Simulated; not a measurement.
Consider MgI2, space group P-3m1.

```yaml
crystal:
  lattice:
    - [4.14000, 0.00000, 0.00000]
    - [-2.07000, 3.58535, 0.00000]
    - [0.00000, 0.00000, 6.88000]
  atoms:
    - { symbol: I, position: [0.66667, 0.33333, 0.75000] }
    - { symbol: I, position: [0.33333, 0.66667, 0.25000] }
    - { symbol: Mg, position: [0.00000, 0.00000, 0.00000] }
```

Computed with an electronic-structure code: DFT, PBE, plane-wave PAW, default files, scalar-relativistic, static field response by perturbation theory with local fields. Settings: cutoff 420 eV, 6×6×4 k-mesh, fixed occupations, dielectric , k spacing 0.3 Å⁻¹, paw.

The database entry behind the starting cell has ideal inner coordinates that were not refined, so it need not match the best structure at ambient conditions.

Predict the ε∞ with local fields.

With one main axis (trigonal system), two principal values must be equal and the third, along that axis, is free. The principal values of the ε∞ with local fields are 4.12, 4.55 and 4.55.

ε∞ with local fields:

```
4.55 0.00 0.00
0.00 4.55 0.00
0.00 0.00 4.12
```

Run time: 41 s on 4 threads of Intel Xeon Platinum 8488C (Sapphire Rapids), shared host (dielectric response, PBE, MgI2, 3 atoms, k-mesh 6×6×4, cutoff 420 eV).

[Logs are printed without paths, hosts, clocks, repeated set-up lines and the standing remarks that a program may print on its own settings, such as how far it seeks lower states.]

[Hosts, paths, dates, database ids (printed as entryN), source tags and the programs' standing remarks are cut or masked in the printed files.]
